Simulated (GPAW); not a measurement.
# Dielectric function and optical constants of C

Wanted: where C starts to absorb, how strongly, and its refractive index.

Calculated with GPAW 26.7.0; DFT, PBE, plane-wave PAW (GPAW data sets), scalar-relativistic, RPA, optical limit.

## 1. Set-up

The structure is cubic, space group Fd-3m (No. 227). The conventional cell has a = 3.567 Å, b = 3.567 Å, c = 3.567 Å, α = 90.00°, β = 90.00°, γ = 90.00°. Nearest to C lie 4 C at 1.54 Å.

## 2. Ground state

The self-consistent density comes first; it also tells whether there is a gap, which decides the occupations and the need for a Drude term.

This step: DFT, PBE, plane-wave PAW (GPAW data sets), scalar-relativistic, ground state (GPAW 26.7.0).

Input file gs.py:

```python
from ase import Atoms
from ase.dft.bandgap import bandgap
from gpaw import GPAW, PW, FermiDirac

atoms = Atoms(['C', 'C'],
              cell=[[0.000000000000, 1.783370000000, 1.783370000000],
                    [1.783370000000, 0.000000000000, 1.783370000000],
                    [1.783370000000, 1.783370000000, 0.000000000000]],
              scaled_positions=[[0.750000000000, 0.750000000000, 0.750000000000],
                                [0.500000000000, 0.500000000000, 0.500000000000]],
              pbc=[True, True, True])
atoms.calc = GPAW(mode=PW(500), xc='PBE', kpts={'size': (11, 11, 11), 'gamma': True},
                  occupations=FermiDirac(0.05), maxiter=150, txt='gs.txt')
print('energy (eV)', atoms.get_potential_energy())
print('Fermi level (eV)', atoms.calc.get_fermi_level())
print('valence electrons', atoms.calc.get_number_of_electrons())
print('gap (eV)', bandgap(atoms.calc, output=None)[0])
print('direct gap (eV)', bandgap(atoms.calc, direct=True, output=None)[0])
atoms.calc.write('gs.gpw')
```

Run with:

```console
> OMP_NUM_THREADS=1 python gs.py
```

Numbers of over 12 decimals in the logs are rounded to 6 here.

What it wrote:

```text
__  _  _
 | _ |_)|_||  |
 |__||  | ||/\| - 26.7.0

Versions:
  Python: 3.12.14
  ASE:    3.29.0
  Numpy:  2.5.5
  Scipy:  1.18.1
  Libxc:  7.0.0

Input parameters:
  mode=PW(ecut=500.0),
  kpts=MonkhorstPack(size=(11, 11, 11), gamma=True),
  maxiter=150,
  occupations=Occupations(name='fermi-dirac', width=0.05, fixmagmom=False),
  xc=XC(name='PBE')

Diagonalizing LCAO Hamiltonian
Converting LCAO to pw mode

          C
       C

Atoms  # Å, Bohr magnetons
|   | symbol |        x |        y |        z |    initial magnetic moments |
| 0 |      C | 2.675055 | 2.675055 | 2.675055 | ( 0.0000,  0.0000,  0.0000) |
| 1 |      C | 1.783370 | 1.783370 | 1.783370 | ( 0.0000,  0.0000,  0.0000) |

Unit cell  # Å
| periodic |        x |        y |        z |  lengths |    angles |
|      yes | 0.000000 | 1.783370 | 1.783370 | 2.522066 | 60.000000 |
|      yes | 1.783370 | 0.000000 | 1.783370 | 2.522066 | 60.000000 |
|      yes | 1.783370 | 1.783370 | 0.000000 | 2.522066 | 60.000000 |

Number of symmetries: 24
Symmetry operations  # r_c * U_cc + t_c -> r_c
|    | kind |            matrix            |
|  0 |  E   |  1, 0, 0,  0, 1, 0,  0, 0, 1 |
|  1 |  σ   |  1, 0, 0,  0, 0, 1,  0, 1, 0 |
|  2 |  σ   |  1, 0,-1,  0, 1,-1,  0, 0,-1 |
|  3 |  C3  |  1, 0,-1,  0, 0,-1,  0, 1,-1 |
|  4 |  C3  |  1,-1, 0,  0,-1, 1,  0,-1, 0 |
|  5 |  σ   |  1,-1, 0,  0,-1, 0,  0,-1, 1 |
|  6 |  σ   |  0, 1, 0,  1, 0, 0,  0, 0, 1 |
|  7 |  C3  |  0, 1, 0,  0, 0, 1,  1, 0, 0 |
|  8 |  C2  |  0, 1,-1,  1, 0,-1,  0, 0,-1 |
|  9 |  S4  |  0, 1,-1,  0, 0,-1,  1, 0,-1 |
| 10 |  C3  |  0, 0, 1,  1, 0, 0,  0, 1, 0 |
| 11 |  σ   |  0, 0, 1,  0, 1, 0,  1, 0, 0 |
| 12 |  S4  |  0, 0,-1,  1, 0,-1,  0, 1,-1 |
| 13 |  C3  |  0, 0,-1,  0, 1,-1,  1, 0,-1 |
| 14 |  S4  |  0,-1, 1,  1,-1, 0,  0,-1, 0 |
| 15 |  C2  |  0,-1, 1,  0,-1, 0,  1,-1, 0 |
| 16 |  C3  |  0,-1, 0,  1,-1, 0,  0,-1, 1 |
| 17 |  S4  |  0,-1, 0,  0,-1, 1,  1,-1, 0 |
| 18 |  S4  | -1, 1, 0, -1, 0, 1, -1, 0, 0 |
| 19 |  C3  | -1, 1, 0, -1, 0, 0, -1, 0, 1 |
| 20 |  C3  | -1, 0, 1, -1, 1, 0, -1, 0, 0 |
| 21 |  S4  | -1, 0, 1, -1, 0, 0, -1, 1, 0 |
| 22 |  σ   | -1, 0, 0, -1, 1, 0, -1, 0, 1 |
| 23 |  C2  | -1, 0, 0, -1, 0, 1, -1, 1, 0 |

BZ-sampling:
  Number of BZ points: 1331
  Number of IBZ points: 56

  Monkhorst-Pack size: [11, 11, 11]
  Monkhorst-Pack shift: [0, 0, 0]

K-points  # in reciprocal-cell coordinates
|     |                                coordinates |     weight |
|   0 | (  0.00000000,   0.00000000,   0.00000000) | 0.00075131 |
|   1 | (  0.09090909,   0.09090909,   0.00000000) | 0.00450789 |
|   2 | (  0.09090909,   0.09090909,   0.09090909) | 0.00601052 |
|   3 | (  0.18181818,   0.09090909,   0.09090909) | 0.00901578 |
|   4 | (  0.18181818,   0.18181818,   0.00000000) | 0.00450789 |
|   5 | (  0.18181818,   0.18181818,   0.09090909) | 0.01803156 |
|   6 | (  0.18181818,   0.18181818,   0.18181818) | 0.00601052 |
|   7 | (  0.27272727,   0.18181818,   0.09090909) | 0.01803156 |
|   8 | (  0.27272727,   0.18181818,   0.18181818) | 0.01803156 |
|   9 | (  0.27272727,   0.27272727,   0.00000000) | 0.00450789 |
| ... |                                            |            |
|  55 | (  0.45454545,   0.45454545,   0.45454545) | 0.00601052 |

Plane wave coefficients: 299
Cutoff: 500.0 eV

Spin-components: 1 (collinear spins)
Bands:           8
Projectors:      10
Spin-degeneracy: 2
Datatype:        complex128

Parallelization:
  kpt:    1
  domain: 1
  band:   1

Density:
  Valence electrons: 8.0
  Components: 1
  Grid points: [14 14 14]
  Charge: 0.0  # |e|

Potential:
  Grid points: [14 14 14]

species:
  C:
    name:    Carbon
    id:
    Z:       6.0
    valence: 4
    core:    2
    charge:  0.0  # [|e|]
    compensation charges:
      type: gauss
      rc: 0.20  # [Å]
      lmax: 2
    cutoffs:
      filter: 1.14  # [Å]
      core: 1.14  # [Å]
    projectors
    | kind |    occ | energy [eV] | rcut [Å] |
    |   2s |  2.000 |     -13.751 |    0.635 |
    |   2p |  2.000 |      -5.284 |    0.635 |
    |    s |        |      13.461 |    0.635 |
    |    p |        |      21.927 |    0.635 |
    |    d |        |       0.000 |    0.635 |

    Using partial waves for C as LCAO basis

Reference energy: -2055.256231  # eV

eigensolver:
  PPCG
  Converge bands: occupied
  niter=2

density mixing:
  MSR1-Mixer
  Pratt-step length: 0.05
  Maximum mixing coefficient: 0.75
  Old densities: 10
  SVD Regularization: 0.005
  Good broyden scale: 1.0
  Trust region scale: 1.0
  Backstep threshold: 4.0
  History deletion threshold: 6.0
  Fourier metric: weight=20.0, sigma=0.015

occupation numbers:
  Fermi-Dirac:
    width: 0.0500  # eV

poisson solver:
  ecut: 4000.0  # eV

xc functional:
  name: PBE with 2 nearest neighbor stencil

convergence criteria:
- Maximum [total energy] change in last 3 cyles: 0.0005 eV / valence electron
- Maximum integral of absolute [dens]ity change: 0.0001 electrons / valence electron
- Maximum integral of absolute [eigenst]ate change: 4e-08 eV^2 / valence electron
maximum number of iterations: 150

SCF iterations
|iter     |      energy | eigst |  dens |
|iter:   1||  -18.662033 | +0.04 |       |
|iter:   2||  -18.593846 | -2.65 | -0.80 |
|iter:   3||  -18.172344 | -1.46 | -0.83 |
|iter:   4||  -18.168233 | -2.56 | -1.48 |
|iter:   5||  -18.168853 | -4.54 | -2.22 |
|iter:   6||  -18.168857c| -6.40 | -3.30 |
|iter:   7||  -18.168857c| -7.98c| -4.04c|

Converged in 7 steps
SCF loop duration: 2.568 s (0.367 s/step)
Energy contributions relative to reference atoms: (reference = -2055.256231)

Energy contributions:
  Kinetic:          16.459255
  Coulomb:         -15.505732
  Zero:              0.021955
  External:          0.000000
  Xc:              -19.144335
  Entropy:          -0.000000
  Spinorbit:         0.000000
  ----------------------------
  Free energy:     -18.168857
  Extrapolated:    -18.168857

dipole moment: (2.140847, 2.140847, 2.140847)  # |e|*Ang

Fermi level: 13.851
Eigenvalues  # (at kpt = [0.000, 0.000, 0.000])
| band index |      eig [eV] | occ [0-2] |
|          0 |        -9.413 |     2.000 |
|          1 |        12.069 |     2.000 |
|          2 |        12.069 |     2.000 |
|          3 |        12.069 |     2.000 |
|          4 |        17.666 |     0.000 |
|          5 |        17.666 |     0.000 |
|          6 |        17.666 |     0.000 |
|          7 |        25.405 |     0.000 |

Gap: 4.129 eV
Transition (v -> c):
  (s=0, k=0, n=3, [0.00, 0.00, 0.00]) -> (s=0, k=20, n=4, [0.36, 0.36, 0.00])
Direct/indirect transitions are different
Direct gap: 5.597 eV
Transition at: (s=0, k=0, n=3, [0.00, 0.00, 0.00])

--- standard output ---
energy (eV) -18.168857
Fermi level (eV) 13.851375
valence electrons 8.0
gap (eV) 4.128919
direct gap (eV) 5.596739
```

Run time: 4.3 s. Hardware: 1 thread of Arm Neoverse V1, shared host; peak memory 0.12 GiB.

This step gave:

| Property | Result |
| --- | --- |
| energy | -18.17 eV |
| Fermi energy | 13.85 eV |
| gap on the k-mesh | 4.129 eV |
| direct gap on the mesh | 5.597 eV |
| electrons | 8 |

There is a gap, 4.13 eV on this mesh (points off the mesh can give less), so no carriers' term is needed.

## 3. Bands for the response

At the fixed density, many empty bands are solved on the mesh of the response, since the spectrum sums over them.

This step: DFT, PBE, plane-wave PAW (GPAW data sets), scalar-relativistic, bands at fixed density (GPAW 26.7.0).

Input file nscf.py:

```python
from ase.dft.bandgap import bandgap
from gpaw import GPAW, FermiDirac

calc = GPAW('gs.gpw').fixed_density(kpts={'size': (17, 17, 17), 'gamma': True}, nbands=19, convergence={'bands': 13},
                                    occupations=FermiDirac(0.001), txt='nscf.txt')
print('gap (eV)', bandgap(calc, output=None)[0])
print('direct gap (eV)', bandgap(calc, direct=True, output=None)[0])
print('top band over the Fermi level (eV)', min(calc.get_eigenvalues(kpt=k)[12] for k in range(len(calc.get_ibz_k_points()))) - calc.get_fermi_level())
calc.write('full.gpw', mode='all')
```

Run with:

```console
> OMP_NUM_THREADS=1 python nscf.py
```

What it wrote:

```text
Diagonalizing LCAO Hamiltonian
Converting LCAO to pw mode
convergence criteria:
- Maximum integral of absolute [eigenst]ate change: 4e-08 eV^2 / valence electron
maximum number of iterations: 150

SCF iterations
|iter     |      energy | eigst |  dens |
|iter:   1||             | +2.78 |       |
|iter:   2||             | +1.02 |       |
|iter:   3||             | -1.27 |       |
|iter:   4||             | -3.02 |       |
|iter:   5||             | -5.03 |       |
|iter:   6||             | -6.61 |       |
|iter:   7||             | -7.88c|       |
SCF steps: 7
  __  _  _
 | _ |_)|_||  |
 |__||  | ||/\| - 26.7.0

Versions:
  Python: 3.12.14
  ASE:    3.29.0
  Numpy:  2.5.5
  Scipy:  1.18.1
  Libxc:  7.0.0

Input parameters:
  mode=PW(ecut=500.0),
  convergence={'bands': 13},
  gpts=array([14, 14, 14]),
  kpts=MonkhorstPack(size=(17, 17, 17), gamma=True),
  maxiter=150,
  nbands=19,
  occupations=Occupations(name='fermi-dirac', width=0.001, fixmagmom=False),
  parallel={},
  xc=XC(name='PBE')

--- standard output ---
gap (eV) 4.132085
direct gap (eV) 5.596739
top band over the Fermi level (eV) 25.764189
```

Elapsed: 16 s, on 1 thread; peak memory 0.15 GiB.

Read-outs, printed or worked out from the files:

```
gap on the k-mesh : 4.132 eV
```

## 4. Dielectric function, RPA

Local fields let the induced charge screen the field inside the cell, which as a rule lowers ε, most along directions where the density is uneven.

This step: DFT, PBE, plane-wave PAW (GPAW data sets), scalar-relativistic, RPA, optical limit (GPAW 26.7.0).

Input file df.py:

```python
from gpaw.response.df import DielectricFunction

df = DielectricFunction('full.gpw', frequencies={'type': 'nonlinear', 'domega0': 0.03, 'omega2': 8},
                        ecut=60,
                        eta=0.2,
                        nbands=13,
                        txt='df.txt')
for direction in ['x']:
    df.get_dielectric_function(xc='RPA', direction=direction, filename=f'df_{direction}.csv')
```

Run with:

```console
> OMP_NUM_THREADS=1 python df.py
```

What it wrote:

```text
Using integrator: PointIntegrator
NonLinearFrequencyDescriptor(from 0.000 to 64.253 eV, 496 points)
Nonperiodic BCs:  [False False False]
Using integrator: PointIntegrator
NonLinearFrequencyDescriptor(from 0.000 to 64.253 eV, 496 points)
Nonperiodic BCs:  [False False False]

Calculating chi0 body with:
    Ground state adapter containing:
    Number of spins: 1
    Number of kpoints: 4913
    Number of irreducible kpoints: 165
    Number of completely occupied states: 4
    Number of partially occupied states: 4

    Linear response parametrization:
    q_c: [0.0, 0.0, 0.0]
    Number of frequency points: 496
    Planewave cutoff: 60.0
    Number of bands: 13
    Number of planewaves: 15
    Broadening (eta): 0.2

Integrating chi0 body.

Symmetries of q_c:
    Direct symmetries (Uq -> q): 24
    Indirect symmetries (TUq -> q): 24
In total 48 allowed symmetries.

165 groups of equivalent kpoints. 96.641563% reduction.

Integral kind: spectral function

Calculating chi0 optical extensions with:
    Ground state adapter containing:
    Number of spins: 1
    Number of kpoints: 4913
    Number of irreducible kpoints: 165
    Number of completely occupied states: 4
    Number of partially occupied states: 4

    Linear response parametrization:
    Number of frequency points: 496
    Planewave cutoff: 60.0
    Number of bands: 13
    Number of planewaves: 15
    Broadening (eta): 0.2
Integrating chi0 head and wings.

Symmetries of q_c:
    Direct symmetries (Uq -> q): 24
    Indirect symmetries (TUq -> q): 24
In total 48 allowed symmetries.

165 groups of equivalent kpoints. 96.641563% reduction.

Integral kind: spectral function wings
```

The job ended after 3.4 s (1 thread; peak memory 0.16 GiB).

Numbers from this step:

- electronic dielectric constant ε∞, mean over x, y and z (by symmetry where fewer were run): 5.776
- main peak of Im epsilon, first axis: 11.69 eV

The Im ε, E ∥ x has structure finer than the step of the table below, so its rows give means over 1 eV, whole bins alone (the curve runs from 0 to 21.9 eV). Peaks (eV: height): 11.1: 19.5, 11.7: 19.5, 13.6: 8.57.

Values under the direct gap are tails of Lorentzian lines. The Im ε, E ∥ x by photon energy; means over each step:

```
photon energy (eV)  Im ε, E ∥ x
                 1       0.0178
                 2       0.0385
                 3       0.0673
                 4        0.118
                 5        0.291
                 6         1.55
                 7         2.92
                 8         3.83
                 9         5.09
                10         7.75
                11         15.6
                12         13.3
                13         6.83
                14         6.47
                15         3.82
                16         3.69
                17         2.66
                18         1.67
                19         1.64
                20         1.07
                21        0.874
```

The Re ε, E ∥ x by photon energy:

photon energy (eV), Re ε, E ∥ x and a bar from the least value:
```
        0        5.8 ######################
        1        5.8 ######################
        2        6.0 ######################
        3        6.2 #######################
        4        6.7 #######################
        5        7.5 #########################
        6        8.6 ###########################
        7        8.2 ##########################
        8        8.5 ###########################
        9        9.3 ############################
       10       10.6 ##############################
       11        8.8 ###########################
       12       -7.3 
       13       -1.6 #########
       14       -4.0 #####
       15       -2.7 ########
       16       -2.0 #########
       17       -2.8 ########
       18       -1.9 #########
       19       -1.5 ##########
       20       -1.3 ##########
       21       -0.5 ###########
```

Table of refractive index n and extinction k by photon energy:

```
photon energy (eV)      n        k
               0.0   2.40        0
               0.5   2.41  0.00180
               1.0   2.41  0.00366
               1.5   2.42  0.00564
               2.0   2.44  0.00783
               2.5   2.46   0.0103
               3.0   2.49   0.0133
               3.5   2.53   0.0171
               4.0   2.58   0.0223
               4.5   2.64   0.0303
               5.0   2.73   0.0461
               5.5   2.87    0.107
               6.0   2.95    0.338
               6.5   3.00    0.380
               7.0   2.90    0.457
               7.5   2.95    0.556
               8.0   2.98    0.606
               8.5   3.03    0.736
               9.0   3.15    0.811
               9.5   3.23    0.928
              10.0   3.42     1.05
              10.5   3.59     1.44
              11.0   3.85     2.44
              11.5   3.20     2.67
              12.0   1.97     3.34
              12.5   1.37     2.47
              13.0   1.57     2.02
              13.5   1.84     2.31
              14.0   1.27     2.38
              14.5   1.03     2.23
              15.0  0.961     1.91
              15.5   1.03     1.83
              16.0   1.06     1.77
              16.5  0.902     1.88
              17.0  0.720     1.81
              17.5  0.624     1.66
              18.0  0.539     1.49
              18.5  0.590     1.33
              19.0  0.640     1.38
              19.5  0.488     1.34
              20.0  0.442     1.23
              20.5  0.376     1.08
              21.0  0.455    0.849
              21.5  0.690    0.893
```

Table of reflectivity at normal incidence, E ∥ x by photon energy; read off at these points:

| photon energy (eV) | reflectivity at normal incidence, E ∥ x (%) |
| --- | --- |
| 0.00 | 17.0 |
| 0.50 | 17.0 |
| 1.00 | 17.1 |
| 1.50 | 17.3 |
| 2.00 | 17.5 |
| 2.50 | 17.9 |
| 3.00 | 18.3 |
| 3.50 | 18.8 |
| 4.00 | 19.5 |
| 4.50 | 20.4 |
| 5.00 | 21.6 |
| 5.50 | 23.5 |
| 6.00 | 24.9 |
| 6.50 | 25.7 |
| 7.00 | 24.8 |
| 7.50 | 25.9 |
| 8.00 | 26.5 |
| 8.50 | 27.8 |
| 9.00 | 29.6 |
| 9.50 | 31.1 |
| 10.00 | 33.7 |
| 10.50 | 37.9 |
| 11.00 | 47.8 |
| 11.50 | 48.4 |
| 12.00 | 60.6 |
| 12.50 | 53.2 |
| 13.00 | 41.2 |
| 13.50 | 45.0 |
| 14.00 | 53.0 |
| 14.50 | 54.7 |
| 15.00 | 48.6 |
| 15.50 | 45.0 |
| 16.00 | 42.4 |
| 16.50 | 49.6 |
| 17.00 | 53.9 |
| 17.50 | 53.7 |
| 17.72 | 55.1 |
| 18.00 | 53.1 |
| 18.50 | 45.1 |
| 19.00 | 44.3 |
| 19.50 | 51.3 |
| 20.00 | 50.7 |
| 20.31 | 51.9 |
| 20.50 | 50.7 |
| 21.00 | 36.0 |
| 21.50 | 24.5 |

The loss function −Im 1/ε at q → 0, E ∥ x has structure finer than the step of the table below, so its rows give means over 1 eV, whole bins alone (the curve runs from 0 to 21.9 eV). Peaks (eV: height): 21.1: 0.966.

Values under the direct gap are tails of Lorentzian lines. Loss function −Im 1/ε at q → 0, E ∥ x against energy loss; means over each step:

| energy loss (eV) | loss function −Im 1/ε at q → 0, E ∥ x |
| --- | --- |
| 1 | 5.2e-4 |
| 2 | 0.00108 |
| 3 | 0.00173 |
| 4 | 0.00264 |
| 5 | 0.00498 |
| 6 | 0.0203 |
| 7 | 0.0364 |
| 8 | 0.0428 |
| 9 | 0.0462 |
| 10 | 0.0455 |
| 11 | 0.0487 |
| 12 | 0.0658 |
| 13 | 0.133 |
| 14 | 0.115 |
| 15 | 0.172 |
| 16 | 0.196 |
| 17 | 0.188 |
| 18 | 0.260 |
| 19 | 0.331 |
| 20 | 0.381 |
| 21 | 0.774 |

Optical constants at common wavelengths, from n + ik = √ε:

```
wavelength (nm)     n      k  R (%)     1/α
           1550  2.41  0.003   17.1   42 µm
           1064  2.42  0.004   17.2   20 µm
            633  2.44  0.008   17.5  6.6 µm
            450  2.48  0.012   18.0  3.0 µm
            405  2.50  0.014   18.3  2.3 µm
            365  2.52  0.016   18.7  1.8 µm
            308  2.58  0.023   19.5  1.1 µm
```

Below the direct gap, k and the depth come from the tails of the Lorentzian lines, not from transitions.

Rows near the edge hang on the gap, which this functional as a rule makes too small, and phonon-assisted absorption is left out.

## 5. What came out

- electronic dielectric constant ε∞, mean over x, y and z (by symmetry where fewer were run) (RPA): 5.78
- main peak of Im epsilon, first axis: 11.7 eV

At this level (PBE, RPA) C has ε∞ = 5.78 and n = 2.41 at 1550 nm, and Im ε peaks at 11.7 eV. On the mesh the gap is 4.13 eV and the least direct gap 5.60 eV, so on this mesh the band edges lie at different points. Local fields change the static value along x from 5.92 to 5.78 (-2 %). Distinct maxima of Im ε, read by a parabola through the highest points, lie at 11.07 eV (20), 11.69 eV (20) and 13.56 eV (8.6). Excitons and phonon-assisted transitions are missing; PBE gaps are as a rule too small, which pulls the onset down and ε∞ up. The sum runs over mesh points, so small or evenly spaced maxima can still be ripples of the mesh.

[Machine, clock and banner lines and Python warnings are left out of the logs.]

[Logs are printed without paths, hosts, clocks, repeated set-up lines and the standing remarks that a program may print on its own settings, such as how far it seeks lower states.]

[Hosts, paths, dates, database ids (printed as entryN), source tags and the programs' standing remarks are cut or masked in the printed files.]
